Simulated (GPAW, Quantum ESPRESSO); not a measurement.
Consider KClO3 (R3m).

```
K Cl O
1.0
     2.91201    1.68125    3.03490
    -2.91201    1.68125    3.03490
     0.00000   -3.36250    3.03490
K Cl O
1 1 3
Direct
  0.98146 0.98146 0.98146
  0.48914 0.48914 0.48914
  0.41275 0.41275 0.82886
  0.41275 0.82886 0.41275
  0.82886 0.41275 0.41275
```

Absorber: atom 3, with 1 Cl at 1.51 Å (terminal, site symmetry m). Method: Quantum ESPRESSO XSpectra, LDA, full core hole (charged cell), 20-atom cell with 7.4 Å between holes, 4×4×4 k points, dipole transitions, Lorentzian half width 0.3 eV up to 4 eV, rising linearly to 2.5 eV at 25 eV (counted from xe0, 1.2 eV below the zero used here).

Question: Predict the near-edge structure at the O K edge.

Main maxima up to 24 eV above the zero (height): 0.1 eV (6.21), 1.0 eV (2.68), 1.4 eV (2.47), 7.0 eV (1.06) and 19.7 eV (0.83). A K edge sees empty p states on the absorber. The total-energy difference plus the lowest empty eigenvalue puts the zero at 535.82 eV. One term is added: -8.83 eV, since the hole is spin-paired here and a spin-polarised one costs that much less in the free atom (computed apart). The photon energy is then 526.99 eV. The functional and the charged cell's background leave an error in such absolute values: in the free atom LDA prices this hole 4.1 eV below PBE (computed apart), and PBE is itself good to a few eV.

The O K spectrum (energy from the lowest empty level; intensity scaled to a mean of 1 over the first 20 eV; the points at xe0, where the cut of filled states can leave a spike, are interpolated; polarised curves are means over the symmetry-equivalent atoms):

```
E (eV)  isotropic  ε ⊥ c  ε ∥ c
  -2.0       0.18   0.21   0.10
  -1.5       0.29   0.35   0.16
  -1.0       0.57   0.69   0.32
  -0.5       1.66   2.03   0.91
   0.0       6.21   7.62   3.37
   0.5       2.50   3.13   1.24
   1.0       2.65   3.51   0.92
   1.5       2.45   2.45   2.46
   2.0       0.93   0.93   0.92
   2.5       0.47   0.49   0.42
   3.0       0.60   0.61   0.60
   3.5       0.71   0.74   0.66
   4.0       0.68   0.69   0.67
   4.5       0.76   0.72   0.85
   5.0       0.71   0.70   0.73
   5.5       0.75   0.81   0.63
   6.0       0.92   1.05   0.67
   6.5       1.01   1.16   0.71
   7.0       1.06   1.20   0.79
   7.5       1.00   1.08   0.83
   8.0       0.92   0.97   0.82
   8.5       0.94   0.96   0.90
   9.0       1.00   0.99   1.04
   9.5       1.00   0.96   1.09
  10.0       0.97   0.93   1.06
  10.5       0.96   0.92   1.05
  11.0       0.96   0.91   1.07
  11.5       0.93   0.86   1.08
  12.0       0.88   0.79   1.06
  12.5       0.83   0.74   1.01
  13.0       0.78   0.71   0.94
  13.5       0.74   0.69   0.85
  14.0       0.71   0.68   0.76
  14.5       0.68   0.68   0.68
  15.0       0.68   0.70   0.64
  15.5       0.68   0.72   0.62
  16.0       0.70   0.74   0.62
  16.5       0.72   0.76   0.63
  17.0       0.74   0.77   0.66
  17.5       0.76   0.79   0.70
  18.0       0.78   0.80   0.74
  18.5       0.80   0.81   0.78
  19.0       0.82   0.82   0.82
  19.5       0.83   0.83   0.83
  20.0       0.83   0.83   0.83
  20.5       0.82   0.82   0.82
  21.0       0.81   0.81   0.81
  21.5       0.80   0.80   0.79
  22.0       0.79   0.79   0.78
  22.5       0.77   0.77   0.77
  23.0       0.75   0.76   0.75
  23.5       0.73   0.74   0.73
  24.0       0.71   0.71   0.71
  24.5       0.69   0.69   0.68
  25.0       0.67   0.67   0.65
  25.5       0.64   0.65   0.63
  26.0       0.63   0.64   0.61
  26.5       0.61   0.62   0.59
  27.0       0.60   0.62   0.58
  27.5       0.60   0.61   0.57
  28.0       0.59   0.60   0.57
  28.5       0.59   0.60   0.57
  29.0       0.59   0.60   0.57
  29.5       0.59   0.59   0.57
  30.0       0.58   0.59   0.57
  30.5       0.58   0.59   0.57
  31.0       0.57   0.58   0.56
  31.5       0.57   0.57   0.56
  32.0       0.56   0.56   0.55
```

The structure is a computed Materials Project entry and may be a hypothetical form.

Wall times in the study that this comes from, which may hold more runs than are used here (LDA, KClO3), on shared hosts:

| program | run | atoms | k-mesh | cutoff | spectrum's k-mesh | empty bands | core hole | hardware | wall time |
| --- | --- | --- | --- | --- | --- | --- | --- | --- | --- |
| Quantum ESPRESSO's pw.x | SCF | 5 | 6×6×6 | 50 Ry | – | – | – | 4 MPI ranks of Arm Neoverse V1 | 31 s |
| Quantum ESPRESSO's xspectra.x | absorption spectrum | 5 | 5×5×5 | 50 Ry | – | – | – | 4 MPI ranks of Arm Neoverse V1 | 83 s |
| Quantum ESPRESSO's xspectra.x | a stored spectrum broadened anew | 5 | 5×5×5 | 50 Ry | – | – | – | 1 thread of Arm Neoverse V1 | 5.7 s |
| Quantum ESPRESSO's pw.x | SCF | 20 | 3×3×3 | 50 Ry | – | – | – | 4 MPI ranks of Arm Neoverse V1 | 2.7 min |
| Quantum ESPRESSO's ld1.x | pseudopotential | 20 | – | – | – | – | FCH | 1 thread of Arm Neoverse V1 | 0.65 s |
| Quantum ESPRESSO's pw.x | SCF | 20 | 3×3×3 | 50 Ry | – | – | FCH | 4 MPI ranks of Arm Neoverse V1 | 2.7 min |
| Quantum ESPRESSO's xspectra.x | absorption spectrum | 20 | 4×4×4 | 50 Ry | – | – | FCH | 8 MPI ranks of Arm Neoverse V2 | 3 min |
| Quantum ESPRESSO's xspectra.x | a stored spectrum broadened anew | 20 | 4×4×4 | 50 Ry | – | – | FCH | 1 thread of Arm Neoverse V2 | 3.4 s |
| Quantum ESPRESSO's pw.x | SCF | 20 | 3×3×3 | 50 Ry | – | – | XCH | 4 MPI ranks of Arm Neoverse V1 | 2.4 min |

Each time is that of one step. Some steps read the files of earlier runs, which need not all be listed here.

[Banner, clock and machine lines of the logs are left out without a mark of their own.]

[Logs are printed without paths, hosts, clocks, repeated set-up lines and the standing remarks that a program may print on its own settings, such as how far it seeks lower states.]

[Hosts, paths, dates, database ids (printed as entryN), source tags and the programs' standing remarks are cut or masked in the printed files.]

[Lists of maxima count a maximum above −3 eV only where it reaches 4 % of the highest in the window and stands out from its surroundings by 2 % of it (1.5 % where it reaches 55 %); shoulders and weaker maxima are passed over, and of the rest the first, up to two pre-edge ones and the few strongest are named.]

[This study's Quantum ESPRESSO runs used version 7.5.]
